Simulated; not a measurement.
# Bands by layer and vacuum level of monolayer H-MoTe2, part 4 of 4

Wanted: the bands by layer, the work function or ionisation potential, and valence spectra of monolayer H-MoTe2.

Measurements to set the runs against:
- Band energy, valence band maximum at K minus valence band top at Gamma: 0.615 eV (ARPES (He I, 21.2 eV); pristine exfoliated monolayer, measured at 30-40 K). “Direct Measurement of the Electronic Structure and band gap nature of atomic-layer-thick 2H-MoTe2”, 2020, arxiv:2001.05894.
- Spin–orbit splitting, valence band spin splitting at K: 212 meV (ARPES, Gaussian fit of EDC; pristine exfoliated monolayer, measured at 30-40 K). “Direct Measurement of the Electronic Structure and band gap nature of atomic-layer-thick 2H-MoTe2”, 2020, arxiv:2001.05894.

DFT, PBE, plane-wave PAW, default files, scalar-relativistic (the session's first sound run).

So far. Step 4 (Layer-resolved bands, DOS and potential): The largest force component on a free atom is 0.131 eV/Å. The relaxation held a dispersion term that this run leaves out, so the two needn't agree; the term doesn't enter the levels.

### Step 7. Spin texture

This step: DFT, PBE, plane-wave PAW, default files, with spin-orbit coupling.

With spinors each state has a spin direction, which spin-resolved photoemission measures; a small grid round the zone centre shows its winding.

Input file input.yaml:

```yaml
crystal:
  lattice:
    - [3.5182000002, 0.0, 0.0]
    - [-1.7591000001, 3.0468505758, 0.0]
    - [0.0, 0.0, 18.6051888]
  atoms:
    - { symbol: Te, position: [0.6666666667, 0.3333333333, 0.5973985551] }
    - { symbol: Mo, position: [0.3333333333, 0.6666666667, 0.5] }
    - { symbol: Te, position: [0.6666666667, 0.3333333333, 0.4026014449] }
kpoints:
  mp_grid: { grid: [12, 12, 1] }
  band_path:
    path:
      - [-0.1399847, -0.051238, 0.0]
      - [-0.1049885, -0.0687361, 0.0]
      - [-0.0699924, -0.0862341, 0.0]
      - [-0.0349962, -0.1037322, 0.0]
      - [0.0, -0.1212303, 0.0]
      - [0.0349962, -0.1387284, 0.0]
      # [... 73 more points ...]
      - [0.1049885, 0.0687361, 0.0]
      - [0.1399847, 0.051238, 0.0]
    npoints: 1
scf:
  occupations: { method: fermi_dirac, width: 0.02 }
  n_extra_bands: 16
hamiltonian:
  xc: pbe
  pseudopotentials: { kind: paw_fr }
output:
  forces: true
  write_potential: true
  volumetric_format: []
  fatbands: true
magnetization:
  noncollinear: true
  spin_orbit: true
```

Started as:

```console
$ dft run input.yaml --threads 2 --pin off --max-ram 4096MiB --backend cpu --events-out ev --progress --plain --runs-dir out
```

Numbers of over 12 decimals in the logs are rounded to 6 here.

What it wrote:

```text
[...]
Crystal: 3 atoms, lattice volume = 199.437 Å³
Basis set: ecut = 420 eV, 3873 PW (Γ), exchange–correlation on 48×48×250 points (8 copies of the dense FFT grid, shifted against one another)
Bands: 62, of which v1, the nominal top of the filled ones, is band 46 counted from 1 (45 counted from 0)
Symmetry: 12 space group operations + 12 with time reversal
[...]
k-points: 19 of 144 (time reversal used)
Projection manifold: j_resolved (fully-relativistic pseudo-atomic orbitals)
[...]
SCF iter   1: F=—  HF=-18923.970154 eV  |F-HF|=—  |Δ(HF+E_count)|=         —  Δρ=3.02e-2  dr2=2.48e0  dr2_m=0.00e0 (ungated)  ethr=3.10e-3  |M|=0.00e0 ∫|m|=0.00e0 μB  |m|>n=0.0e0 m-floor=0.0e0 τ_xc=0.0e0  β_m=0.30  ⟨swp⟩=10.6  Hψ=6908  notcnv=0  defer=37
[...]
SCF iter   9: F=-18923.311095 eV  HF=-18923.311095 eV  |F-HF|=7.82e-10  |Δ(HF+E_count)|=   5.95e-8  Δρ=1.34e-6  dr2=3.99e-9  dr2_m=0.00e0 (ungated)  ethr=2.17e-10  |M|=0.00e0 ∫|m|=0.00e0 μB  |m|>n=0.0e0 m-floor=0.0e0 τ_xc=0.0e0  ⟨swp⟩=21.2  Hψ=10416  notcnv=0
SCF 1 converged in 9 iterations: F = -18923.311095 eV  dr2 = 3.99e-9
[...]
SCF converged after 9 iterations
Magnetization: |M| = 0.0000 μB,  M = (+0.0000, +0.0000, +0.0000) μB
Absolute magnetization: 0.0000 μB (∫|m|)
  site 0: m = (+0.0000, +0.0000, +0.0000) μB, |m| = 0.0000 μB  (R = 1.12 Å)
  site 1: m = (+0.0000, +0.0000, +0.0000) μB, |m| = 0.0000 μB  (R = 1.12 Å)
  site 2: m = (+0.0000, +0.0000, +0.0000) μB, |m| = 0.0000 μB  (R = 1.12 Å)
Free energy (F): -18923.311095 eV
[...]
Internal energy: -18923.311095 eV  (E = F + TS)
E sigma→0 (E₀):  -18923.311095 eV
Fermi energy:    2.243173 eV
[...]
--- Forces (eV/Å), atoms counted from 1 ---
  atom   1  Te    -0.00000000     0.00000000     0.14305776
  atom   2  Mo    -0.00000000    -0.00000000     0.00000000
  atom   3  Te     0.00000000     0.00000000    -0.14305776
  max |Σ_I F_I| component: 1.85e-17 eV/Å
--- Band table (eV; the first three rows and the last of 19) ---
  k-point 0: bands = [... 42 lower, 0.8984, 0.8984, 1.1335, 1.1335, 4.4263, 4.4263, 4.7328, 4.7328, ... 12 higher]
  k-point 1: bands = [... 42 lower, 0.8865, 0.8865, 1.1316, 1.1316, 4.2253, 4.2253, 4.3480, 4.3480, ... 12 higher]
  k-point 2: bands = [... 42 lower, 0.7937, 0.7937, 1.0598, 1.0598, 3.5654, 3.5654, 3.8136, 3.8136, ... 12 higher]
  k-point 18: bands = [... 42 lower, -0.1747, -0.1465, 1.5171, 1.7348, 2.7547, 2.7912, 3.4321, 3.4997, ... 12 higher]
```

Run time: 2.7 min. Hardware: 2 threads of Arm Neoverse V2, shared host; peak memory 1.2 GiB; 5.4 min of CPU time.

This step gave:

| Item | Value |
| --- | --- |
| free energy | -18923.3111 eV |
| Fermi energy | 2.243 eV |
| gap on the k-mesh | 1.020 eV |
| ionisation potential, upper face | 4.711 eV |
| upper vacuum level less the lowest empty level (Kohn–Sham affinity) | 3.691 eV |
| ionisation potential, lower face | 4.711 eV |

Band 43 along the map's middle row and column:

```tsv
kx (1/Å)	ky (1/Å)	E (eV)	<σx>	<σy>	<σz>
0.00	-0.25	-0.87	0.01	-0.18	0.72
0.00	-0.19	-0.85	-0.30	-0.33	-0.07
0.00	-0.12	-0.84	0.06	-0.05	0.91
0.00	-0.06	-0.84	0.01	-0.07	0.14
-0.25	0.00	-0.95	0.00	0.00	0.73
-0.19	0.00	-0.91	0.00	0.00	0.89
-0.12	0.00	-0.87	0.00	0.00	0.97
-0.06	0.00	-0.84	0.00	0.00	0.99
0.00	0.00	-0.84	0.00	0.00	0.20
0.06	0.00	-0.84	0.00	0.00	-0.99
0.12	0.00	-0.87	0.00	0.00	-0.97
0.19	0.00	-0.91	0.00	0.00	-0.89
0.25	0.00	-0.95	0.00	0.00	-0.73
0.00	0.06	-0.84	-0.06	-0.04	0.22
0.00	0.12	-0.84	0.13	-0.17	-0.58
0.00	0.19	-0.85	0.13	0.40	0.05
0.00	0.25	-0.87	0.22	0.39	0.43
```

Over the map, band 43 has a mean tangential spin of -0.01, a mean radial spin of +0.02 and a mean |σz| of 0.75, mostly out of the plane. Bands are counted by energy, so a crossing mixes characters, and in degenerate pairs only the sum is defined.

### Step 8. Summary of results

```yaml
ionisation_potential: 4.84 eV
electron_affinity_kohn_sham: 3.69 eV
```

**Reading.** The valence top of monolayer H-MoTe2 lies 4.84 eV below the vacuum and the lowest empty level 3.69 eV without spin–orbit coupling (4.71 and 3.69 eV with it). The gap on the path is direct at K; with spin–orbit coupling it is direct at K, 1.02 eV. The scalar-relativistic gap is 0.39 eV wider than in the crystal as given, the usual direction, since the bands that disperse along the stacking narrow in few sheets; relaxation of the sheet may add to it. At 21.2 eV the valence spectrum has its highest listed peaks within 10.8 eV at 0.7 eV (Mo 4d), 1.3 eV (Mo 4d) and 4.4 eV (Mo 4d). At 1486.7 eV the valence spectrum has its highest listed peaks within 13 eV at 1.4 eV (mixed, Mo 4d leading), 3.1 eV (Te 5p), 4.4 eV (Te 5p) and 10.6 eV (Te 5s). The shell named is the one with most of the intensity, cross sections included, not always the one with most states there. In the main run, from 1486.7 eV towards hard X-rays the Te 5s share grows by 26 points, as its cross section falls more slowly with photon energy than those of the shells it gains on. With spin-orbit coupling on, the ionisation potential moves from 4.84 to 4.71 eV. With LDA, the ionisation potential moves from 4.84 to 5.12 eV. Against experiment, the valence top at K less that at Γ, with spin–orbit coupling, is 0.60 eV here and 0.61 eV measured (“Direct Measurement of the Electronic Structure and band gap nature of atomic-layer-thick 2H-MoTe2”, 2020, arxiv:2001.05894), alike to 0.05 eV. Against experiment, the spin–orbit splitting of the valence top at K is 0.22 eV here and 0.21 eV measured (“Direct Measurement of the Electronic Structure and band gap nature of atomic-layer-thick 2H-MoTe2”, 2020, arxiv:2001.05894), alike to 0.05 eV. The in-plane lattice is the parent's, not this functional's own, and band edges are sensitive to such strain. The affinity uses the Kohn–Sham gap, which is too small, so the true affinity is lower and the true ionisation potential usually higher.

[Logs are printed without paths, hosts, clocks, repeated set-up lines and the standing remarks that a program may print on its own settings, such as how far it seeks lower states.]

[Hosts, paths, dates, database ids (printed as entryN), source tags and the programs' standing remarks are cut or masked in the printed files.]

[Maps of the electrostatic potential energy from the program leave out the sawtooth potential of an applied field or a dipole correction, so their vacuum need not be flat; work functions include it.]
